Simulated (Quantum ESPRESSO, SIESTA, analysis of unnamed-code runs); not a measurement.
# ZrO2 (P2_1/c):Ta_Zr, a ladder of methods on one cell (SIESTA)

Question: at which Fermi levels does Ta_Zr in ZrO2 (P2_1/c) change its charge, and how much of the answer depends on the k-points? The model is a cell of 96 host atoms with 1 Zr taken out and 1 Ta put in.

Calculated with SIESTA 5.4.2; SIESTA numerical-orbital DFT, PBEsol, DZP basis, PseudoDojo 0.4.1 potentials converted to PSML; charged supercells in a uniform background, point-charge correction with alignment at far sites.

**1. Starting point**

The cell holds 96 atoms: 31 Zr, 64 O and 1 Ta. Cell: a = 10.318 Å, b = 10.502 Å, c = 10.601 Å, α = 90.0°, β = 99.5°, γ = 90.0°. It derives from ZrO2 (space group P2_1/c). Nearest the centre at fractional (0.639, 0.521, 0.605): Ta88 at 0.00 Å, O90 at 2.07 Å, O24 at 2.07 Å, O68 at 2.16 Å, O77 at 2.17 Å, O91 at 2.19 Å, O93 at 2.24 Å, O58 at 2.25 Å.

Screening for the image-charge correction: ε∞ = principal values (4.97, 5.42, 5.43), ε0 = principal values (16.75, 21.22, 23.28), from a response run on this crystal (DFPT, PBEsol, Quantum ESPRESSO) at that run's own cell.

The cell's shortest repeat is 10.3 Å.

The primitive cell was relaxed at this level beforehand, to 141.63 Å³.

The defect-free supercell was relaxed beforehand, from displaced atoms: they ended at most 0.01 Å from the sites they started about, so the symmetric structure holds.

**2. Band edges**

Levels are counted from the valence top, which comes from the unit cell, dense mesh; the energy of the host comes from the defect-free supercell at the defects' own k-points, so that the host's part of the sampling error cancels.

File host.fdf:

```
SystemName                      ZrO2
SystemLabel                     host
NumberOfSpecies                 2
NumberOfAtoms                   12
%block ChemicalSpeciesLabel
  1   40 Zr
  2    8 O
%endblock ChemicalSpeciesLabel
LatticeConstant                 1.0 Ang
%block LatticeVectors
     5.159161000    -0.000001000     0.000524000
    -0.000001000     5.251008000     0.000002000
    -0.874208000     0.000002000     5.227891000
%endblock LatticeVectors
AtomicCoordinatesFormat         Fractional
%block AtomicCoordinatesAndAtomicSpecies
     0.722101366     0.957508947     0.790158920  1
     0.722102136     0.542493202     0.290158217  1
     0.277897476     0.457506989     0.709841783  1
     0.277896987     0.042493529     0.209841655  1
     0.074768961     0.154814734     0.834546189  2
     0.074769196     0.345186563     0.334546212  2
     0.552396510     0.258023130     0.017318844  2
     0.447602959     0.758023123     0.482681437  2
     0.552396298     0.241977448     0.517318754  2
     0.447602941     0.741977442     0.982681347  2
     0.925230578     0.654814389     0.665453597  2
     0.925230231     0.845186218     0.165453620  2
%endblock AtomicCoordinatesAndAtomicSpecies
%block kgrid.MonkhorstPack
    6   0   0  0.00
    0   6   0  0.00
    0   0   6  0.00
%endblock kgrid.MonkhorstPack
XC.Functional                   GGA
XC.Authors                      PBEsol
PAO.BasisSize                   DZP
PAO.EnergyShift                 0.005 Ry
Mesh.Cutoff                     300 Ry
OccupationFunction              FD
ElectronicTemperature           0.01 eV
MaxSCFIterations                150
SCF.MustConverge                true
SCF.Mixer.Method                Pulay
SCF.Mixer.Weight                0.2
SCF.Mixer.History               10
SCF.DM.Tolerance                1.0e-4
SCF.H.Tolerance                 1.0e-3 eV
WriteForces                     true
Charge.Mulliken                 end
Diag.ParallelOverK              true
```

Started as:

```sh
OMP_NUM_THREADS=1 mpirun -n 4 siesta host.fdf > host.out
```

Log:

```text
Version         : 5.4.2

                           ***********************
                           *  WELCOME TO SIESTA  *
                           ***********************

[...]
reinit: Reading from file host.fdf

reinit: -----------------------------------------------------------------------
reinit: System Name: ZrO2
reinit: -----------------------------------------------------------------------
reinit: System Label: host
reinit: -----------------------------------------------------------------------

initatom: Reading input for the pseudopotentials and atomic orbitals ----------
Species number:   1 Atomic number:   40 Label: Zr
Species number:   2 Atomic number:    8 Label: O

[... pseudopotential checks and orbital generation ...]

prinput: Basis input

PAO.BasisType split

%block ChemicalSpeciesLabel
    1   40 Zr                      # Species index, atomic number, species label
    2    8 O                       # Species index, atomic number, species label
%endblock ChemicalSpeciesLabel

%block PAO.Basis                 # Define Basis set
# WARNING: This information might be incomplete!
[...]
siesta:       Hartree =    1640.907803
siesta:         Exch. =   -1834.687197
siesta:         Corr. =    -150.935496
siesta:   Exch.-corr. =   -1985.622693
siesta:  Ion-electron =   -7472.853364
siesta:       Ion-ion =   -5272.724637
siesta:         Total =   -9115.595421
siesta:         Fermi =      -5.909829
[...]
siesta: Stress tensor (static) (eV/Ang**3):
siesta:     0.000509   -0.000001   -0.000307
siesta:    -0.000001   -0.000001    0.000001
siesta:    -0.000307    0.000001    0.000420
[...]
siesta: Cell volume =        141.630132 Ang**3
[...]
siesta: Pressure (static):
siesta:                Solid            Molecule  Units
siesta:          -0.00000337         -0.00000337  Ry/Bohr**3
siesta:          -0.00030923         -0.00030972  eV/Ang**3
siesta:          -0.49543662         -0.49623182  kBar
[...]
mulliken: Qtot =       96.000

Mulliken Atomic Populations:
Atom #   charge [q] valence [e]  Species
     1     1.522189   10.477811  Zr
     2     1.522188   10.477812  Zr
     3     1.522188   10.477812  Zr
     4     1.522189   10.477811  Zr
     5    -0.706520    6.706520  O
     6    -0.706519    6.706519  O
     7    -0.815670    6.815670  O
[...]
11    -0.706520    6.706520  O
    12    -0.706519    6.706519  O
 Total     0.000000

Job completed
```

Run time: 47 s. Hardware: 4 MPI ranks of Arm Neoverse N1, shared host; peak memory 0.9 GiB; 3.1 min of CPU time.

The gap at this level is 3.29 eV.

Test of the sampling: at one point at (¼, ¼, ¼) the host's energy lies under 1 meV an atom below its value on the primitive cell's dense mesh, close enough for the relaxations.

(Continued in part 2 of 3.)

[Logs are printed without paths, hosts, clocks, repeated set-up lines and the standing remarks that a program may print on its own settings, such as how far it seeks lower states.]

[Hosts, paths, dates, database ids (printed as entryN), source tags and the programs' standing remarks are cut or masked in the printed files.]

[For some hosts the program warned that the k-mesh of the response run may be too coarse for force constants and the static dielectric constant; such warnings are not shown here.]

[Charge tables in the logs are Mulliken or Hirshfeld populations, whose sizes and signs can differ; where basis functions stand at a vacancy, SIESTA counts their charge against the missing atom's valence.]

[In relaxation paths of CP2K, step 0 can be the structure after the first move, since the trajectory file begins there, and the last row can be the final structure solved once more.]

[This study's Quantum ESPRESSO runs used version 7.5.]
